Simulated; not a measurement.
# TbCuGe: parallel and opposed starts

A self-consistent run ends on one state, which hangs on the start. Several orders of TbCuGe are therefore started and their energies compared.

Program: an electronic-structure code. Level of theory: PBE with U = 6 eV on Tb f; plane-wave spin-polarised DFT, collinear, default PAW files, self-consistent single point. Results are calculated unless marked as measured.

Report form: the programs' logs are mostly left out.

In doubt: a part-filled 4f shell, where there is one, can sit in one of many states, so energies may not be the lowest and differences between runs may mislead.

## 1. Starting point

It takes space group P6_3mc (No. 186, hexagonal). The conventional cell has a = 4.220 Å, b = 4.220 Å, c = 7.389 Å, α = 90.00°, β = 90.00°, γ = 120.00°. Nearest to Tb lie 6 Cu at 2.95 to 3.17 Å and 6 Ge at 2.97 to 3.15 Å. Nearest to Cu lie 3 Ge at 2.46 Å and 6 Tb at 2.95 to 3.17 Å. Nearest to Ge lie 3 Cu at 2.46 Å and 6 Tb at 2.97 to 3.15 Å. Farther neighbours are not listed.

## 2. Run 1 (ferro ++)

The density is converged from the given moments; the state reached depends on that start.

All moments start parallel, the simplest order.

Input file input.yaml:

```yaml
crystal:
  lattice:
    - [4.2196951254, 0.0, 0.0]
    - [-2.1098475627, 3.6543631748, 0.0]
    - [0.0, 0.0, 7.38856615]
  atoms:
    - { symbol: Tb, position: [0.0, 0.0, 0.75217883], spin: 6.0 }
    - { symbol: Tb, position: [0.0, 0.0, 0.25217883], spin: 6.0 }
    - { symbol: Cu, position: [0.66666667, 0.33333333, 0.52599314] }
    - { symbol: Cu, position: [0.33333333, 0.66666667, 0.02599314] }
    - { symbol: Ge, position: [0.33333333, 0.66666667, 0.48232703] }
    - { symbol: Ge, position: [0.66666667, 0.33333333, 0.98232703] }
magnetization:
  spin_polarized: true
kpoints:
  mp_grid: { grid: [12, 12, 6] }
hamiltonian:
  xc: pbe
  hubbard: { sites: [{ species: Tb, l: f, u_eff: 6.0 }] }
scf:
  occupations: { method: fermi_dirac, width: 0.05 }
checkpoint:
  write: ground.run
  compress: false
  write_wavefunctions: false
  write_every: 100000
```

Command:

```console
$ dft run input.yaml --threads 4 --pin off --max-ram 8192MiB --backend cpu --events-out ev --progress --plain --runs-dir out
```

The job ended after 2.8 min (4 threads of Arm Neoverse V1, shared host; peak memory 1.5 GiB).

Site moment by atom:

```tsv
atom	site moment (μB)
Tb1	6.05
Tb2	6.05
Cu3	-0.01
Cu4	-0.01
Ge5	-0.04
Ge6	-0.04
```

The run ends ferromagnetic, with moments up to 6.05 μB.

## 3. Run 2 (antiferro q=(0,1/2,0) +−−+)

Wavevectors q are in fractions of the reciprocal vectors of the first cell as typed.

Opposed moments come next; the k mesh has the same density, so that energies compare.

The shells start from the occupation matrices of the lowest run so far, in the hope that the orders share one orbital state.

The cell is doubled to 12 atoms to hold this order.

Input file input.yaml:

```yaml
crystal:
  lattice:
    - [4.2196951254, 0.0, 0.0]
    - [-4.2196951254, 7.3087263496, 0.0]
    - [0.0, 0.0, 7.38856615]
  atoms:
    - { symbol: Tb, position: [0.0, 0.0, 0.75217883], spin: 6.0 }
    - { symbol: Tb, position: [0.0, 0.5, 0.75217883], spin: -6.0 }
    - { symbol: Tb, position: [0.0, 0.0, 0.25217883], spin: -6.0 }
    - { symbol: Tb, position: [0.0, 0.5, 0.25217883], spin: 6.0 }
    - { symbol: Cu, position: [0.66666667, 0.166666665, 0.52599314] }
    - { symbol: Cu, position: [0.66666667, 0.666666665, 0.52599314] }
    - { symbol: Cu, position: [0.33333333, 0.333333335, 0.02599314] }
    - { symbol: Cu, position: [0.33333333, 0.833333335, 0.02599314] }
    - { symbol: Ge, position: [0.33333333, 0.333333335, 0.48232703] }
    - { symbol: Ge, position: [0.33333333, 0.833333335, 0.48232703] }
    - { symbol: Ge, position: [0.66666667, 0.166666665, 0.98232703] }
    - { symbol: Ge, position: [0.66666667, 0.666666665, 0.98232703] }
magnetization:
  spin_polarized: true
kpoints:
  mp_grid: { grid: [12, 6, 6] }
hamiltonian:
  xc: pbe
  hubbard:
    occupation_matrices:
      a0_more:
        matrix:
          - [0.9964, 0.0, 0.0, 0.0, 0.0, 0.0, -0.0006]
          - [0.0, 0.9958, 0.0, 0.0, 0.0, 0.0, 0.0]
          - [0.0, 0.0, 0.9958, 0.0, 0.0, 0.0, 0.0]
          - [0.0, 0.0, 0.0, 0.996, 0.0, 0.0, 0.0]
          - [0.0, 0.0, 0.0, 0.0, 0.996, 0.0, 0.0]
          - [0.0, 0.0, 0.0, 0.0, 0.0, 0.9955, 0.0]
          - [-0.0006, 0.0, 0.0, 0.0, 0.0, 0.0, 0.9962]
      a0_less:
        matrix:
          - [0.562, 0.0, 0.0, 0.0, 0.0, 0.0, -0.4924]
          - [0.0, 0.0047, 0.0, 0.0, 0.0002, 0.0, 0.0]
          - [0.0, 0.0, 0.0047, 0.0002, 0.0, 0.0, 0.0]
          - [0.0, 0.0, 0.0002, 0.0077, 0.0, 0.0, 0.0]
          - [0.0, 0.0002, 0.0, 0.0, 0.0077, 0.0, 0.0]
          - [0.0, 0.0, 0.0, 0.0, 0.0, 0.0033, 0.0]
          - [-0.4924, 0.0, 0.0, 0.0, 0.0, 0.0, 0.4418]
      a1_more:
        matrix:
          - [0.9964, 0.0, 0.0, 0.0, 0.0, 0.0, 0.0006]
          - [0.0, 0.9958, 0.0, 0.0, 0.0, 0.0, 0.0]
          - [0.0, 0.0, 0.9958, 0.0, 0.0, 0.0, 0.0]
          - [0.0, 0.0, 0.0, 0.996, 0.0, 0.0, 0.0]
          - [0.0, 0.0, 0.0, 0.0, 0.996, 0.0, 0.0]
          - [0.0, 0.0, 0.0, 0.0, 0.0, 0.9955, 0.0]
          - [0.0006, 0.0, 0.0, 0.0, 0.0, 0.0, 0.9962]
      a1_less:
        matrix:
          - [0.562, 0.0, 0.0, 0.0, 0.0, 0.0, 0.4924]
          - [0.0, 0.0047, 0.0, 0.0, -0.0002, 0.0, 0.0]
          - [0.0, 0.0, 0.0047, -0.0002, 0.0, 0.0, 0.0]
          - [0.0, 0.0, -0.0002, 0.0077, 0.0, 0.0, 0.0]
          - [0.0, -0.0002, 0.0, 0.0, 0.0077, 0.0, 0.0]
          - [0.0, 0.0, 0.0, 0.0, 0.0, 0.0033, 0.0]
          - [0.4924, 0.0, 0.0, 0.0, 0.0, 0.0, 0.4418]
    sites:
      - { site: 0, l: f, u_eff: 6.0, starting_ns: [{ spin: up, occupation_matrix: a0_more }, { spin: down, occupation_matrix: a0_less }] }
      - { site: 1, l: f, u_eff: 6.0, starting_ns: [{ spin: up, occupation_matrix: a0_less }, { spin: down, occupation_matrix: a0_more }] }
      - { site: 2, l: f, u_eff: 6.0, starting_ns: [{ spin: up, occupation_matrix: a1_less }, { spin: down, occupation_matrix: a1_more }] }
      - { site: 3, l: f, u_eff: 6.0, starting_ns: [{ spin: up, occupation_matrix: a1_more }, { spin: down, occupation_matrix: a1_less }] }
scf:
  occupations: { method: fermi_dirac, width: 0.05 }
  lower_state_search: "off"
checkpoint:
  write: ground.run
  compress: false
  write_wavefunctions: false
  write_every: 100000
```

It took 5.3 min on 4 threads; peak memory 4.4 GiB.

Site moment by atom:

```tsv
atom	site moment (μB)
Tb1	6.07
Tb2	-6.07
Tb3	-6.07
Tb4	6.07
Cu5	0.00
Cu6	0.00
Cu7	0.00
Cu8	0.00
Ge9	0.00
Ge10	0.00
Ge11	0.00
Ge12	0.00
```

The run ends antiferromagnetic, with moments up to 6.07 μB, 0.958 meV an atom below the first run in free energy.

## 4. Start 3: antiferro +−

A self-consistent run from these starting moments shows which magnetic state they lead to.

To compare like with like, the orbital state of the lowest run so far is carried over.

Input file input.yaml:

```yaml
crystal:
  lattice:
    - [4.2196951254, 0.0, 0.0]
    - [-2.1098475627, 3.6543631748, 0.0]
    - [0.0, 0.0, 7.38856615]
  atoms:
    - { symbol: Tb, position: [0.0, 0.0, 0.75217883], spin: 6.0 }
    - { symbol: Tb, position: [0.0, 0.0, 0.25217883], spin: -6.0 }
    - { symbol: Cu, position: [0.66666667, 0.33333333, 0.52599314] }
    - { symbol: Cu, position: [0.33333333, 0.66666667, 0.02599314] }
    - { symbol: Ge, position: [0.33333333, 0.66666667, 0.48232703] }
    - { symbol: Ge, position: [0.66666667, 0.33333333, 0.98232703] }
magnetization:
  spin_polarized: true
kpoints:
  mp_grid: { grid: [12, 12, 6] }
hamiltonian:
  xc: pbe
  hubbard:
    occupation_matrices:
      a0_more:
        matrix:
          - [0.9963, 0.0, 0.0, 0.0, 0.0, 0.0, -0.0006]
          - [0.0, 0.9958, 0.0, 0.0, 0.0, 0.0, 0.0]
          - [0.0, 0.0, 0.9958, 0.0, 0.0, 0.0, 0.0]
          - [0.0, 0.0, 0.0, 0.996, 0.0, 0.0, 0.0]
          - [0.0, 0.0, 0.0, 0.0, 0.996, 0.0, 0.0]
          - [0.0, 0.0, 0.0, 0.0, 0.0, 0.9955, 0.0]
          - [-0.0006, 0.0, 0.0, 0.0, 0.0, 0.0, 0.9962]
      a0_less:
        matrix:
          - [0.5642, 0.0, -0.0021, -0.0016, 0.0, 0.0, -0.4925]
          - [0.0, 0.0045, 0.0, 0.0, 0.0002, 0.0, 0.0]
          - [-0.0021, 0.0, 0.0046, 0.0003, 0.0, 0.0, 0.0018]
          - [-0.0016, 0.0, 0.0003, 0.0073, 0.0, 0.0, 0.0011]
          - [0.0, 0.0002, 0.0, 0.0, 0.0073, -0.0001, 0.0]
          - [0.0, 0.0, 0.0, 0.0, -0.0001, 0.0033, 0.0]
          - [-0.4925, 0.0, 0.0018, 0.0011, 0.0, 0.0, 0.4389]
      a1_more:
        matrix:
          - [0.9963, 0.0, 0.0, 0.0, 0.0, 0.0, 0.0006]
          - [0.0, 0.9958, 0.0, 0.0, 0.0, 0.0, 0.0]
          - [0.0, 0.0, 0.9958, 0.0, 0.0, 0.0, 0.0]
          - [0.0, 0.0, 0.0, 0.996, 0.0, 0.0, 0.0]
          - [0.0, 0.0, 0.0, 0.0, 0.996, 0.0, 0.0]
          - [0.0, 0.0, 0.0, 0.0, 0.0, 0.9955, 0.0]
          - [0.0006, 0.0, 0.0, 0.0, 0.0, 0.0, 0.9962]
      a1_less:
        matrix:
          - [0.5642, 0.0, 0.0021, -0.0016, 0.0, 0.0, 0.4925]
          - [0.0, 0.0045, 0.0, 0.0, -0.0002, 0.0, 0.0]
          - [0.0021, 0.0, 0.0046, -0.0003, 0.0, 0.0, 0.0018]
          - [-0.0016, 0.0, -0.0003, 0.0073, 0.0, 0.0, -0.0011]
          - [0.0, -0.0002, 0.0, 0.0, 0.0073, 0.0001, 0.0]
          - [0.0, 0.0, 0.0, 0.0, 0.0001, 0.0033, 0.0]
          - [0.4925, 0.0, 0.0018, -0.0011, 0.0, 0.0, 0.4389]
    sites:
      - { site: 0, l: f, u_eff: 6.0, starting_ns: [{ spin: up, occupation_matrix: a0_more }, { spin: down, occupation_matrix: a0_less }] }
      - { site: 1, l: f, u_eff: 6.0, starting_ns: [{ spin: up, occupation_matrix: a1_less }, { spin: down, occupation_matrix: a1_more }] }
scf:
  occupations: { method: fermi_dirac, width: 0.05 }
  lower_state_search: "off"
checkpoint:
  write: ground.run
  compress: false
  write_wavefunctions: false
  write_every: 100000
```

Run time: 3.7 min. Hardware: 4 threads; peak memory 3.1 GiB.

Site moment by atom:

```tsv
atom	site moment (μB)
Tb1	6.07
Tb2	-6.07
Cu3	0.00
Cu4	0.00
Ge5	0.00
Ge6	0.00
```

The run ends antiferromagnetic, with moments up to 6.07 μB, 0.769 meV an atom below the first run in free energy.

## 5. Run 4 (antiferro q=(0,1/2,1/2) +−+−)

The shells start from the occupation matrices of the lowest run so far, in the hope that the orders share one orbital state.

This order needs a doubled cell of 12 atoms.

input.yaml, as its differences from that of step 4:

```diff
@@ -3,11 +3,17 @@
     - [4.2196951254, 0.0, 0.0]
-    - [-2.1098475627, 3.6543631748, 0.0]
-    - [0.0, 0.0, 7.38856615]
+    - [-4.2196951254, 7.3087263496, 0.0]
+    - [-2.1098475627, 3.6543631748, 7.38856615]
   atoms:
-    - { symbol: Tb, position: [0.0, 0.0, 0.75217883], spin: 6.0 }
-    - { symbol: Tb, position: [0.0, 0.0, 0.25217883], spin: -6.0 }
-    - { symbol: Cu, position: [0.66666667, 0.33333333, 0.52599314] }
-    - { symbol: Cu, position: [0.33333333, 0.66666667, 0.02599314] }
-    - { symbol: Ge, position: [0.33333333, 0.66666667, 0.48232703] }
-    - { symbol: Ge, position: [0.66666667, 0.33333333, 0.98232703] }
+    - { symbol: Tb, position: [0.0, 0.623910585, 0.75217883], spin: 6.0 }
+    - { symbol: Tb, position: [0.0, 0.123910585, 0.75217883], spin: -6.0 }
+    - { symbol: Tb, position: [0.0, 0.873910585, 0.25217883], spin: 6.0 }
+    - { symbol: Tb, position: [0.0, 0.373910585, 0.25217883], spin: -6.0 }
+    - { symbol: Cu, position: [0.66666667, 0.903670095, 0.52599314] }
+    - { symbol: Cu, position: [0.66666667, 0.403670095, 0.52599314] }
+    - { symbol: Cu, position: [0.33333333, 0.320336765, 0.02599314] }
+    - { symbol: Cu, position: [0.33333333, 0.820336765, 0.02599314] }
+    - { symbol: Ge, position: [0.33333333, 0.09216982, 0.48232703] }
+    - { symbol: Ge, position: [0.33333333, 0.59216982, 0.48232703] }
+    - { symbol: Ge, position: [0.66666667, 0.67550315, 0.98232703] }
+    - { symbol: Ge, position: [0.66666667, 0.17550315, 0.98232703] }
 magnetization:
@@ -15,3 +21,3 @@
 kpoints:
-  mp_grid: { grid: [12, 12, 6] }
+  mp_grid: { grid: [12, 12, 12] }
 hamiltonian:
@@ -58,3 +64,5 @@
       - { site: 0, l: f, u_eff: 6.0, starting_ns: [{ spin: up, occupation_matrix: a0_more }, { spin: down, occupation_matrix: a0_less }] }
-      - { site: 1, l: f, u_eff: 6.0, starting_ns: [{ spin: up, occupation_matrix: a1_less }, { spin: down, occupation_matrix: a1_more }] }
+      - { site: 1, l: f, u_eff: 6.0, starting_ns: [{ spin: up, occupation_matrix: a0_less }, { spin: down, occupation_matrix: a0_more }] }
+      - { site: 2, l: f, u_eff: 6.0, starting_ns: [{ spin: up, occupation_matrix: a1_more }, { spin: down, occupation_matrix: a1_less }] }
+      - { site: 3, l: f, u_eff: 6.0, starting_ns: [{ spin: up, occupation_matrix: a1_less }, { spin: down, occupation_matrix: a1_more }] }
 scf:
```

Wall time 19 s (4 threads); peak memory 5 GiB.

The program refused the input before any cycle.

The program's message: “Error: memory limit exceeded: the `cold-start seed` phase needs 13.99 GiB against the run's memory maximum of 8.00 GiB; largest carriers: wavefunctions 8.84 GiB, hubbard atomic tables 4.55 GiB, unmode …”

The program's reason: memory limit exceeded: the `cold-start seed` phase needs 13.99 GiB against the run's memory maximum of 8.00 GiB.

## 6. Start 5: antiferro q=(0,1/2,0) +−+−

The shells start from the occupation matrices of the lowest run so far, in the hope that the orders share one orbital state.

The cell is doubled to 12 atoms to hold this order.

input.yaml, the sections that differ from step 5:

```yaml
crystal:
  lattice:
    - [4.2196951254, 0.0, 0.0]
    - [-4.2196951254, 7.3087263496, 0.0]
    - [0.0, 0.0, 7.38856615]
  atoms:
    - { symbol: Tb, position: [0.0, 0.0, 0.75217883], spin: 6.0 }
    - { symbol: Tb, position: [0.0, 0.5, 0.75217883], spin: -6.0 }
    - { symbol: Tb, position: [0.0, 0.0, 0.25217883], spin: 6.0 }
    - { symbol: Tb, position: [0.0, 0.5, 0.25217883], spin: -6.0 }
    - { symbol: Cu, position: [0.66666667, 0.166666665, 0.52599314] }
    - { symbol: Cu, position: [0.66666667, 0.666666665, 0.52599314] }
    - { symbol: Cu, position: [0.33333333, 0.333333335, 0.02599314] }
    - { symbol: Cu, position: [0.33333333, 0.833333335, 0.02599314] }
    - { symbol: Ge, position: [0.33333333, 0.333333335, 0.48232703] }
    - { symbol: Ge, position: [0.33333333, 0.833333335, 0.48232703] }
    - { symbol: Ge, position: [0.66666667, 0.166666665, 0.98232703] }
    - { symbol: Ge, position: [0.66666667, 0.666666665, 0.98232703] }
kpoints:
  mp_grid: { grid: [12, 6, 6] }
# magnetization, hamiltonian, scf, checkpoint: as in step 5
```

Run time: 5.6 min. Hardware: 4 threads; peak memory 4.4 GiB.

Residual by cycle:

cycle, log10 residual and a bar from the least value:
```
        1        2.0 ##############################
        3        0.7 ##########################
        6       -0.4 ########################
        8       -2.4 ##################
       10       -1.6 ####################
       13       -4.0 ##############
       15       -5.6 #########
       18       -7.1 #####
       20       -7.2 #####
       22       -8.4 #
       25       -8.3 ##
       27       -8.9
```

The run was cut off at its time limit.

After 27 cycles the residual stands at 1.3e-9.

## 7. Start 6: antiferro q=(0,0,1/2) +−+−

The shells start from the occupation matrices of the lowest run so far, in the hope that the orders share one orbital state.

The cell is doubled to 12 atoms to hold this order.

input.yaml, the sections that differ from step 6:

```yaml
crystal:
  lattice:
    - [4.2196951254, 0.0, 0.0]
    - [-2.1098475627, 3.6543631748, 0.0]
    - [0.0, 0.0, 14.7771323]
  atoms:
    - { symbol: Tb, position: [0.0, 0.0, 0.376089415], spin: 6.0 }
    - { symbol: Tb, position: [0.0, 0.0, 0.876089415], spin: -6.0 }
    - { symbol: Tb, position: [0.0, 0.0, 0.126089415], spin: 6.0 }
    - { symbol: Tb, position: [0.0, 0.0, 0.626089415], spin: -6.0 }
    - { symbol: Cu, position: [0.66666667, 0.33333333, 0.26299657] }
    - { symbol: Cu, position: [0.66666667, 0.33333333, 0.76299657] }
    - { symbol: Cu, position: [0.33333333, 0.66666667, 0.01299657] }
    - { symbol: Cu, position: [0.33333333, 0.66666667, 0.51299657] }
    - { symbol: Ge, position: [0.33333333, 0.66666667, 0.241163515] }
    - { symbol: Ge, position: [0.33333333, 0.66666667, 0.741163515] }
    - { symbol: Ge, position: [0.66666667, 0.33333333, 0.491163515] }
    - { symbol: Ge, position: [0.66666667, 0.33333333, 0.991163515] }
kpoints:
  mp_grid: { grid: [12, 12, 3] }
# magnetization, hamiltonian, scf, checkpoint: as in step 6
```

It took 5.2 min on 4 threads; peak memory 5.2 GiB.

The run ends antiferromagnetic, with moments up to 6.07 μB, 1.17 meV an atom below the first run in free energy.

[end of part 1 of 2]

[Logs and program files are shortened in this print: banners, set-up blocks, solver, clock and traceback lines can be left out without a mark of their own.]

[Logs are printed without paths, hosts, clocks, repeated set-up lines and the standing remarks that a program may print on its own settings, such as how far it seeks lower states.]

[Hosts, paths, dates, database ids (printed as entryN), source tags and the programs' standing remarks are cut or masked in the printed files.]

[Where a cell is said to come from a database of computed structures, the database is the Materials Project.]
